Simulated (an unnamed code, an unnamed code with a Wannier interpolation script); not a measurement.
# From a coarse GW mesh to bands everywhere: GaN (P6_3mc), part 2 of 2

G0W0 gives levels on a mesh alone; what do the bands of GaN (P6_3mc) look like between the points?

unnamed code; LDA, Wannier functions and G0W0, plane waves, PAW. Known limits of the many-body steps: not at the basis limit; no spin-orbit coupling.

So far. Step 2 (LDA bands): The gap is direct, at Γ. Step 3 (Wannier functions (Ga:4s Ga:4p N:2p) on 9×9×4): Near the gap the model misses directly solved bands by 2.6 meV r.m.s. and by 27 meV at most in the window tested. This tests the starting bands, not the corrections carried with them.

The database entry behind the starting cell differs from later determinations by our own check (about 0.3 % short, ideal inner coordinate), so it need not match the best structure at ambient conditions.

## Step 4: G0W0 at every point of the mesh: 9×9×4 mesh, 207 empty bands, screening to 160 eV

G0W0 replaces the xc potential by the self-energy, built once from these orbitals. Only a window of levels is corrected, while the sums run over the empty bands that the input names.

This step: G0W0 on LDA, plane waves, PAW.

The input, input.yaml:

```yaml
crystal:
  lattice:
    - [3.18, 0.0, 0.0]
    - [-1.59, 2.75396078, 0.0]
    - [0.0, 0.0, 5.166]
  atoms:
    - { symbol: Ga, position: [0.33333333, 0.66666667, 0.0] }
    - { symbol: Ga, position: [0.66666667, 0.33333333, 0.5] }
    - { symbol: "N", position: [0.33333333, 0.66666667, 0.375] }
    - { symbol: "N", position: [0.66666667, 0.33333333, 0.875] }
kpoints:
  mp_grid: { grid: [9, 9, 4] }
hamiltonian:
  xc: lda
  pseudopotentials: { kind: paw, paw: { folder: "./paw" } }
scf:
  occupations: { method: fixed }
gw:
  n_empty_bands: 207
  ecut_chi: 160.0
  qp_bands: [v6, c2]
  screening: { model: contour_deformation }
```

The run is started by

```console
$ dft run input.yaml --threads 3 --pin off --max-ram 92160MiB --backend cuda --events-out ev --progress --plain --runs-dir out --devices 1 --max-vram 13GiB
```

Numbers of over 12 decimals in the logs are rounded to 6 here.

What it wrote:

```text
[...]
GPUs: using 1 of 1 available (devices: 1).
[...]
GPU FFT provider: cuFFT
GPU libraries: cuBLAS 13.8.2, cuFFT 12.4.0, cuSOLVER 12.3.4
Crystal: 4 atoms, lattice volume = 45.242 Å³
Basis set: ecut = 420 eV, 881 PW (Γ)
Bands: 22, of which v1, the nominal top of the filled ones, is band 18 counted from 1 (17 counted from 0)
Symmetry: 12 space group operations
[...]
k-points: 36 of 324 (time reversal used)
[...]
GPU buffer pool allocated for 20736 grid points (all kernels)
[...]
SCF iter   1: F=—  HF=-8165.425912 eV  |F-HF|=—  |Δ(HF+E_count)|=         —  Δρ=1.04e-1  dr2=4.28e0  ethr=3.10e-3  ⟨swp⟩=4.0  Hψ=2838  notcnv=0  defer=10
[...]
SCF iter   9: F=-8164.181241 eV  HF=-8164.181241 eV  |F-HF|=1.82e-12  |Δ(HF+E_count)|=   5.27e-8  Δρ=1.87e-6  dr2=1.24e-9  ethr=2.78e-10  ⟨swp⟩=3.6  Hψ=2386  notcnv=0
SCF 1 converged in 9 iterations: F = -8164.181241 eV  dr2 = 1.24e-9
[...]
G₀W₀ screening: q 1/36
[... further progress lines ...]
[...]
SCF converged after 9 iterations
Free energy (F): -8164.181241 eV
[...]
Internal energy: -8164.181241 eV  (E = F + TS)
E sigma→0 (E₀):  -8164.181241 eV
Fermi energy:    9.469352 eV
[...]
--- Band table (eV; the first three rows and the last of 36) ---
  k-point 0: bands = [... 14 lower, 8.3949, 9.4062, 9.4694, 9.4694, 11.4463, 13.6668, 18.5720, 19.2162]
  k-point 1: bands = [... 14 lower, 8.5446, 8.5446, 9.3047, 9.3047, 12.6076, 13.7808, 18.1829, 18.9180]
  k-point 2: bands = [... 14 lower, 8.9176, 8.9176, 8.9176, 8.9176, 13.7016, 13.7016, 17.8460, 17.8460]
  k-point 35: bands = [... 14 lower, 5.1878, 5.1878, 7.9447, 7.9447, 15.8480, 15.8480, 16.6575, 16.6575]
--- G₀W₀: contour deformation, 7 samples at zero and on the imaginary axis and 2 off it, 324 q-points, 207 empty bands' worth ---
  eigenvalues of the whole cell's RPA ε∞ on this k-mesh (on a slab, of 1 + 4πα/V) = 5.6470, 5.6470, 5.8182; static W/v taken at q = 0 is 0.174865
  bands read: the sum over 225 bands ends inside a degenerate multiplet in 15 slots, whose members it reads at an even weight; the widest, k=2: bands 225 to 228 (counted from 1) at 1/4 each
    ik  band        ε_KS         Σx   Σc(E_QP)       V_xc       Z   E_QP_lin       E_QP  E_QP is
     0    13      2.2471   -20.2760     4.6516   -14.9561  0.7025     1.5835     1.5789  root
     0    14      8.3949   -22.8975     3.0917   -19.2059  0.7699     7.7906     7.7950  root
     0    15      8.3949   -22.8975     3.0917   -19.2059  0.7699     7.7906     7.7950  root
     0    16      9.4062   -23.7393     2.8457   -20.3777  0.7725     8.8875     8.8904  root
     0    17      9.4694   -23.8364     2.8326   -20.4924  0.7726     8.9553     8.9580  root
     0    18      9.4694   -23.8364     2.8326   -20.4924  0.7726     8.9553     8.9580  root
     0    19     11.4463   -11.7232    -3.7478   -16.1641  0.8067    12.1431    12.1394  root
     0    20     13.6668   -10.3859    -4.5353   -15.8533  0.8138    14.6077    14.5989  root
     1    13      3.3539   -22.0470     4.5118   -16.7842  0.7138     2.5922     2.6029  root
     1    14      7.9218   -22.8499     2.9061   -19.3477  0.7702     7.3209     7.3258  root
     1    15      8.5446   -23.0368     3.0630   -19.3845  0.7703     7.9511     7.9553  root
     1    16      8.5446   -23.0368     3.0630   -19.3845  0.7703     7.9511     7.9553  root
     1    17      9.3047   -23.7143     2.8916   -20.2938  0.7722     8.7728     8.7759  root
     1    18      9.3047   -23.7143     2.8916   -20.2938  0.7722     8.7728     8.7759  root
[...]
35    16      5.1878   -20.4037     3.7596   -15.8781  0.7448     4.4073     4.4219  root
    35    17      7.9447   -22.3093     3.1676   -18.5305  0.7671     7.3287     7.3336  root
    35    18      7.9447   -22.3093     3.1676   -18.5305  0.7671     7.3287     7.3336  root
    35    19     15.8480    -9.6785    -4.9224   -15.5513  0.8076    16.8103    16.7983  root
    35    20     15.8480    -9.6785    -4.9224   -15.5513  0.8076    16.8103    16.7983  root
```

Run time: 88 s. Hardware: 1 × NVIDIA H100 80GB HBM3 (shared by 6 runs) with 3 threads of AMD EPYC 7R13 (Zen 3), shared host; peak memory 1.4 GiB; 2 min of CPU time.

This step gave:

- bands summed: 225
- RPA ε∞ on this mesh (eigenvalues): 5.647, 5.647, 5.818
- plane waves in the screening matrix: 197
- q-points in the mesh: 324
- G0W0 gap on the mesh: 3.181 eV
- k of the valence top: 0, 0, 0
- k of the conduction bottom: 0, 0, 0
- starting gap on the mesh: 1.977 eV
- Z at the valence top: 0.7726
- Z at the conduction bottom: 0.8067
- least direct G0W0 gap on the computed points: 3.181 eV

The gap on the mesh goes from 1.98 eV to 3.18 eV, a correction of +1.20 eV. Between the two edge states, bare exchange in place of the xc potential would open the gap by 7.78 eV, and correlation takes back 6.58 eV.

## Step 5: Interpolating the corrections

A script adds the corrections, carried to the Wannier functions and back, to the LDA levels, along the path and on a 26×26×9 mesh.

| Item | Value |
| --- | --- |
| G0W0 gap over the zone | 3.181 eV |
| valence top at | Γ |
| conduction bottom at | Γ |
| starting gap over the zone | 1.977 eV |
| least direct G0W0 gap | 3.181 eV |
| G0W0 gap on the mesh | 3.181 eV |
| valence width, start | 7.222 eV |
| valence width, G0W0 | 7.379 eV |
| gap by a rigid shift | 3.181 eV |

Levels solved directly plus the interpolated quasiparticle correction. Limits: finite bands, cutoff and mesh; no spin-orbit coupling. Quasiparticle bands along the path, in eV, zero at the valence-band top of each set:

| point | band 15 | band 16 | band 17 | band 18 | band 19 |
| --- | --- | --- | --- | --- | --- |
| Γ | -1.16 | -0.07 | 0.00 | 0.00 | 3.18 |
| halfway | -3.06 | -2.19 | -0.82 | -0.54 | 5.66 |
| M | -4.53 | -2.99 | -2.46 | -1.08 | 6.21 |
| halfway | -4.53 | -3.84 | -2.63 | -2.06 | 6.89 |
| K | -5.56 | -3.28 | -3.28 | -2.97 | 6.10 |
| halfway | -3.94 | -2.59 | -1.13 | -1.03 | 6.38 |
| Γ | -1.16 | -0.07 | 0.00 | 0.00 | 3.18 |
| halfway | -1.00 | -1.00 | -0.18 | -0.18 | 4.40 |
| A | -0.60 | -0.60 | -0.60 | -0.60 | 5.64 |
| halfway | -2.28 | -2.28 | -1.43 | -1.43 | 6.55 |
| L | -2.12 | -2.12 | -2.08 | -2.08 | 5.57 |
| halfway | -3.48 | -3.48 | -1.75 | -1.75 | 6.64 |
| H | -4.54 | -4.54 | -1.62 | -1.62 | 7.85 |
| halfway | -2.33 | -2.33 | -1.99 | -1.99 | 7.03 |
| A | -0.60 | -0.60 | -0.60 | -0.60 | 5.64 |
| jump to L | -2.12 | -2.12 | -2.08 | -2.08 | 5.57 |
| halfway | -3.57 | -2.75 | -1.88 | -1.41 | 5.49 |
| M | -4.53 | -2.99 | -2.46 | -1.08 | 6.21 |
| jump to H | -4.54 | -4.54 | -1.62 | -1.62 | 7.85 |
| halfway | -5.34 | -3.51 | -2.40 | -2.40 | 7.17 |
| K | -5.56 | -3.28 | -3.28 | -2.97 | 6.10 |

The same for LDA:

| point | band 15 | band 16 | band 17 | band 18 | band 19 |
| --- | --- | --- | --- | --- | --- |
| Γ | -1.07 | -0.06 | 0.00 | 0.00 | 1.98 |
| M | -4.33 | -2.81 | -2.30 | -1.00 | 4.92 |
| K | -5.40 | -3.08 | -3.08 | -2.75 | 4.97 |
| Γ | -1.07 | -0.06 | 0.00 | 0.00 | 1.98 |
| A | -0.55 | -0.55 | -0.55 | -0.55 | 4.23 |
| L | -1.98 | -1.98 | -1.95 | -1.95 | 4.31 |
| H | -4.28 | -4.28 | -1.52 | -1.52 | 6.38 |
| A | -0.55 | -0.55 | -0.55 | -0.55 | 4.23 |
| L | -1.98 | -1.98 | -1.95 | -1.95 | 4.31 |
| M | -4.33 | -2.81 | -2.30 | -1.00 | 4.92 |
| H | -4.28 | -4.28 | -1.52 | -1.52 | 6.38 |
| K | -5.40 | -3.08 | -3.08 | -2.75 | 4.97 |

The first set of quasiparticle bands as a text plot (rows in eV):

```
    7.7 |                                     +++            ++
    7.1 |         +    +++                   +   ++++          +
    6.4 |     ++++ ++++   +         ++++    +        ++     +   +
    5.8 |    +                    ++    ++++           ++ ++
    5.1 |   +              +     +                       +
    4.5 |  +
    3.8 | +                 +   +
    3.2 |+                   +++
    2.6 |
    1.9 |
    1.3 |
    0.6 |
    0.0 |***                *****
   -0.6 | *****            * * * ****                 ***
   -1.3 |*** ******      ********   ***             ***   ***
   -1.9 | ***  *        *   *        * ***************   *** **
   -2.6 |  ********** **  **     *    ***  *       *     ** *  *
   -3.2 |   *   *** **   * *                *     *        **  **
   -3.9 |    *     ** * * *       ***        *   *     ** ** **
   -4.5 |     ******   ****       *  *        ***   ***     *
   -5.1 |    ****  ** * *             **                     ***
   -5.8 |        ** ******       *      *         **       **  **
   -6.4 |    **** **      *     *        *   *****       **  **
   -7.1 |****    *         *****          ***            ****
         Γ      M    K        Γ   A       L    H       A|L M|H  K
```

Corrections by starting level (eV, on the run's own energy scale, so only their differences matter):

| start | correction |
| --- | --- |
| -7.22 | −0.67 |
| -6.12 | −0.75 |
| -5.73 | −0.74 |
| -4.50 | −0.69 |
| -3.77 | −0.73 |
| -3.00 | −0.72 |
| -2.47 | −0.66 |
| -1.97 | −0.67 |
| -1.70 | −0.64 |
| -1.28 | −0.61 |
| -0.96 | −0.55 |
| -0.30 | −0.54 |
| -0.11 | −0.52 |
| 1.98 | +0.69 |
| 4.31 | +0.93 |
| 5.01 | +0.80 |
| 5.68 | +0.86 |
| 6.66 | +0.95 |

## Step 6: LDA+SOC bands, for comparison

The many-body steps leave out spin-orbit coupling, so its effect is taken from a two-component run, with twice the bands.

This step: DFT, LDA with spin-orbit coupling, plane waves, PAW.

The input, input.yaml:

```yaml
crystal:
  lattice:
    - [3.18, 0.0, 0.0]
    - [-1.59, 2.75396078, 0.0]
    - [0.0, 0.0, 5.166]
  atoms:
    - { symbol: Ga, position: [0.33333333, 0.66666667, 0.0] }
    - { symbol: Ga, position: [0.66666667, 0.33333333, 0.5] }
    - { symbol: "N", position: [0.33333333, 0.66666667, 0.375] }
    - { symbol: "N", position: [0.66666667, 0.33333333, 0.875] }
kpoints:
  mp_grid: { grid: [9, 9, 4] }
  band_path:
    path:
      - [[0.0, 0.0, 0.0], [0.5, 0.0, 0.0], [0.33333333, 0.33333333, 0.0], [0.0, 0.0, 0.0], [0.0, 0.0, 0.5], [0.5, 0.0, 0.5], [0.33333333, 0.33333333, 0.5], [0.0, 0.0, 0.5]]
      - [[0.5, 0.0, 0.5], [0.5, 0.0, 0.0]]
      - [[0.33333333, 0.33333333, 0.5], [0.33333333, 0.33333333, 0.0]]
    npoints: 10
hamiltonian:
  xc: lda
  pseudopotentials: { kind: paw_fr, paw: { folder: "./paw" } }
scf:
  occupations: { method: fermi_dirac, width: 0.02 }
  n_extra_bands: 10
magnetization:
  noncollinear: true
  spin_orbit: true
output:
  eigenvalues: true
```

What it wrote:

```text
[...]
GPUs: using 1 of 1 available (devices: 1).
[...]
non-collinear run that drives no moment, with spin-orbit: no starting moment large enough to seed its density (crystal.atoms[].spin), no starting occupations that ask for one, no magnetisation constraint and no magnetic field, so the semilocal B_xc is pinned to zero
[...]
GPU FFT provider: cuFFT
GPU libraries: cuBLAS 13.8.2, cuFFT 12.4.0, cuSOLVER 12.3.4
Crystal: 4 atoms, lattice volume = 45.242 Å³
Basis set: ecut = 420 eV, 881 PW (Γ)
Bands: 46, of which v1, the nominal top of the filled ones, is band 36 counted from 1 (35 counted from 0)
Symmetry: 12 space group operations + 12 with time reversal
[...]
k-points: 36 of 324 (time reversal used)
Projection manifold: j_resolved (fully-relativistic pseudo-atomic orbitals)
[...]
GPU buffer pool allocated for 20736 grid points (all kernels)
[...]
SCF iter   1: F=—  HF=-8165.572138 eV  |F-HF|=—  |Δ(HF+E_count)|=         —  Δρ=1.04e-1  dr2=4.28e0  dr2_m=0.00e0 (ungated)  ethr=3.10e-3  |M|=0.00e0 ∫|m|=0.00e0 μB  |m|>n=0.0e0 m-floor=0.0e0 τ_xc=0.0e0  β_m=0.30  ⟨swp⟩=5.2  Hψ=7005  notcnv=0
[...]
spin=Noncollinear: Resta preconditioning applied to the charge; magnetization (m_x, m_y, m_z) channels mix plain (no charge-response kernel on spin).
SCF iter   2: F=—  HF=-8164.723381 eV  |F-HF|=—  |Δ(HF+E_count)|=   8.49e-1  Δρ=6.23e-2  dr2=1.32e0  dr2_m=0.00e0 (ungated)  ethr=3.10e-3  |M|=0.00e0 ∫|m|=0.00e0 μB  |m|>n=0.0e0 m-floor=0.0e0 τ_xc=0.0e0  β_m=0.48  ⟨swp⟩=2.0  Hψ=2490  notcnv=0  defer=142
[...]
SCF iter   8: F=-8164.328305 eV  HF=-8164.328305 eV  |F-HF|=1.79e-8  |Δ(HF+E_count)|=   1.09e-6  Δρ=1.10e-5  dr2=4.75e-8  dr2_m=0.00e0 (ungated)  ethr=2.78e-10  |M|=0.00e0 ∫|m|=0.00e0 μB  |m|>n=0.0e0 m-floor=0.0e0 τ_xc=0.0e0  ⟨swp⟩=7.1  Hψ=6182  notcnv=0
SCF 1 converged in 8 iterations: F = -8164.328305 eV  dr2 = 4.75e-8
[...]
SCF converged after 8 iterations
Magnetization: |M| = 0.0000 μB,  M = (+0.0000, +0.0000, +0.0000) μB
Absolute magnetization: 0.0000 μB (∫|m|)
  site 0: m = (+0.0000, +0.0000, +0.0000) μB, |m| = 0.0000 μB  (R = 0.80 Å)
  site 1: m = (+0.0000, +0.0000, +0.0000) μB, |m| = 0.0000 μB  (R = 0.80 Å)
  site 2: m = (+0.0000, +0.0000, +0.0000) μB, |m| = 0.0000 μB  (R = 0.80 Å)
  site 3: m = (+0.0000, +0.0000, +0.0000) μB, |m| = 0.0000 μB  (R = 0.80 Å)
Free energy (F): -8164.328305 eV
[...]
Internal energy: -8164.328305 eV  (E = F + TS)
E sigma→0 (E₀):  -8164.328305 eV
Fermi energy:    10.464961 eV
[...]
--- Band table (eV; the first three rows and the last of 36) ---
  k-point 0: bands = [... 32 lower, 9.4661, 9.4661, 9.4721, 9.4721, 11.4461, 11.4461, 13.6664, 13.6664, ... 6 higher]
  k-point 1: bands = [... 32 lower, 9.2984, 9.2984, 9.3096, 9.3096, 12.6070, 12.6070, 13.7801, 13.7801, ... 6 higher]
  k-point 2: bands = [... 32 lower, 8.9266, 8.9266, 8.9266, 8.9266, 13.7007, 13.7007, 13.7007, 13.7007, ... 6 higher]
  k-point 35: bands = [... 32 lower, 7.9401, 7.9401, 7.9472, 7.9472, 15.8337, 15.8337, 15.8596, 15.8596, ... 6 higher]
```

It took 15 s on 1 × NVIDIA H100 80GB HBM3 (shared by 6 runs) with 3 threads; peak memory 1 GiB; 9 s of CPU time.

This step gave:

- filled bands: 36
- gap: 1.974 eV
- valence top at: Γ
- conduction bottom at: Γ
- least direct gap: 1.974 eV

The gap is that of LDA.

The electronic bands at the labelled points (eV, zero at the top of the highest nominally filled band):

| point | band 33 | band 34 | band 35 | band 36 | band 37 | band 38 | band 39 | band 40 |
| --- | --- | --- | --- | --- | --- | --- | --- | --- |
| Γ | -0.01 | -0.01 | 0.00 | 0.00 | 1.97 | 1.97 | 4.19 | 4.19 |
| halfway | -0.78 | -0.75 | -0.50 | -0.50 | 4.28 | 4.30 | 5.83 | 5.83 |
| M | -2.30 | -2.30 | -1.00 | -1.00 | 4.91 | 4.91 | 5.52 | 5.52 |
| halfway | -2.46 | -2.46 | -1.91 | -1.91 | 5.45 | 5.46 | 6.49 | 6.50 |
| K | -3.08 | -3.05 | -2.75 | -2.75 | 4.97 | 4.97 | 7.73 | 7.74 |
| halfway | -1.04 | -1.03 | -0.97 | -0.94 | 4.92 | 4.94 | 6.78 | 6.79 |
| Γ | -0.01 | -0.01 | 0.00 | 0.00 | 1.97 | 1.97 | 4.19 | 4.19 |
| halfway | -0.17 | -0.17 | -0.16 | -0.16 | 3.13 | 3.13 | 4.31 | 4.31 |
| A | -0.55 | -0.55 | -0.55 | -0.55 | 4.23 | 4.23 | 4.23 | 4.23 |
| halfway | -1.33 | -1.33 | -1.32 | -1.32 | 5.17 | 5.17 | 5.18 | 5.18 |
| L | -1.94 | -1.94 | -1.94 | -1.94 | 4.31 | 4.31 | 4.31 | 4.31 |
| halfway | -1.65 | -1.65 | -1.63 | -1.63 | 5.27 | 5.27 | 5.29 | 5.29 |
| H | -1.53 | -1.53 | -1.52 | -1.52 | 6.36 | 6.36 | 6.39 | 6.39 |
| halfway | -1.88 | -1.88 | -1.84 | -1.84 | 5.59 | 5.59 | 5.62 | 5.62 |
| A | -0.55 | -0.55 | -0.55 | -0.55 | 4.23 | 4.23 | 4.23 | 4.23 |
| jump to L | -1.94 | -1.94 | -1.94 | -1.94 | 4.31 | 4.31 | 4.31 | 4.31 |
| halfway | -1.76 | -1.76 | -1.31 | -1.31 | 4.23 | 4.23 | 4.96 | 4.96 |
| M | -2.30 | -2.30 | -1.00 | -1.00 | 4.91 | 4.91 | 5.52 | 5.52 |
| jump to H | -1.53 | -1.53 | -1.52 | -1.52 | 6.36 | 6.36 | 6.39 | 6.39 |
| halfway | -2.29 | -2.25 | -2.25 | -2.24 | 5.74 | 5.74 | 7.13 | 7.13 |
| K | -3.08 | -3.05 | -2.75 | -2.75 | 4.97 | 4.97 | 7.73 | 7.74 |

## Step 7: What came out

* LDA gap: 1.98 eV
* G0W0 gap over the zone: 3.18 eV, direct
* least direct G0W0 gap, in the model: 3.18 eV
* with the spin-orbit change: 3.18 eV
* GW settings: 9×9×4 mesh, 207 empty bands, screening to 160 eV
* known limits: not at the basis limit; no spin-orbit coupling

The Wannier model follows the LDA bands to 3 meV r.m.s. near the gap. The G0W0 gap over the zone is 3.18 eV, direct, from Γ to Γ; on the mesh alone it is 3.18 eV, nearly the same. The valence width in the model goes from 7.22 eV to 7.38 eV. LDA+SOC gives a gap of 1.97 eV on the same path, a spin-orbit change of −0.003 eV that would bring the G0W0 gap to 3.18 eV. Bands and cutoff are finite, so the gap is not at the basis limit. The miss can reach some tenths of an eV and take either sign; the mesh is an error of its own. Beside the filled d shell of Ga, one-shot G0W0 from a semilocal start often leaves the gap short. Above the frozen window of the model the interpolated levels need not meet the computed ones, even at points of the mesh.

[Paths, hosts, dates, memory and timing lines, banners, echoed tables and standing remarks are left out of the program output.]

[Logs are printed without paths, hosts, clocks, repeated set-up lines and the standing remarks that a program may print on its own settings, such as how far it seeks lower states.]

[Runs of the session that timed out or met a known fault of the program may be left out.]

[Hosts, paths, dates, database ids (printed as entryN), source tags and the programs' standing remarks are cut or masked in the printed files.]
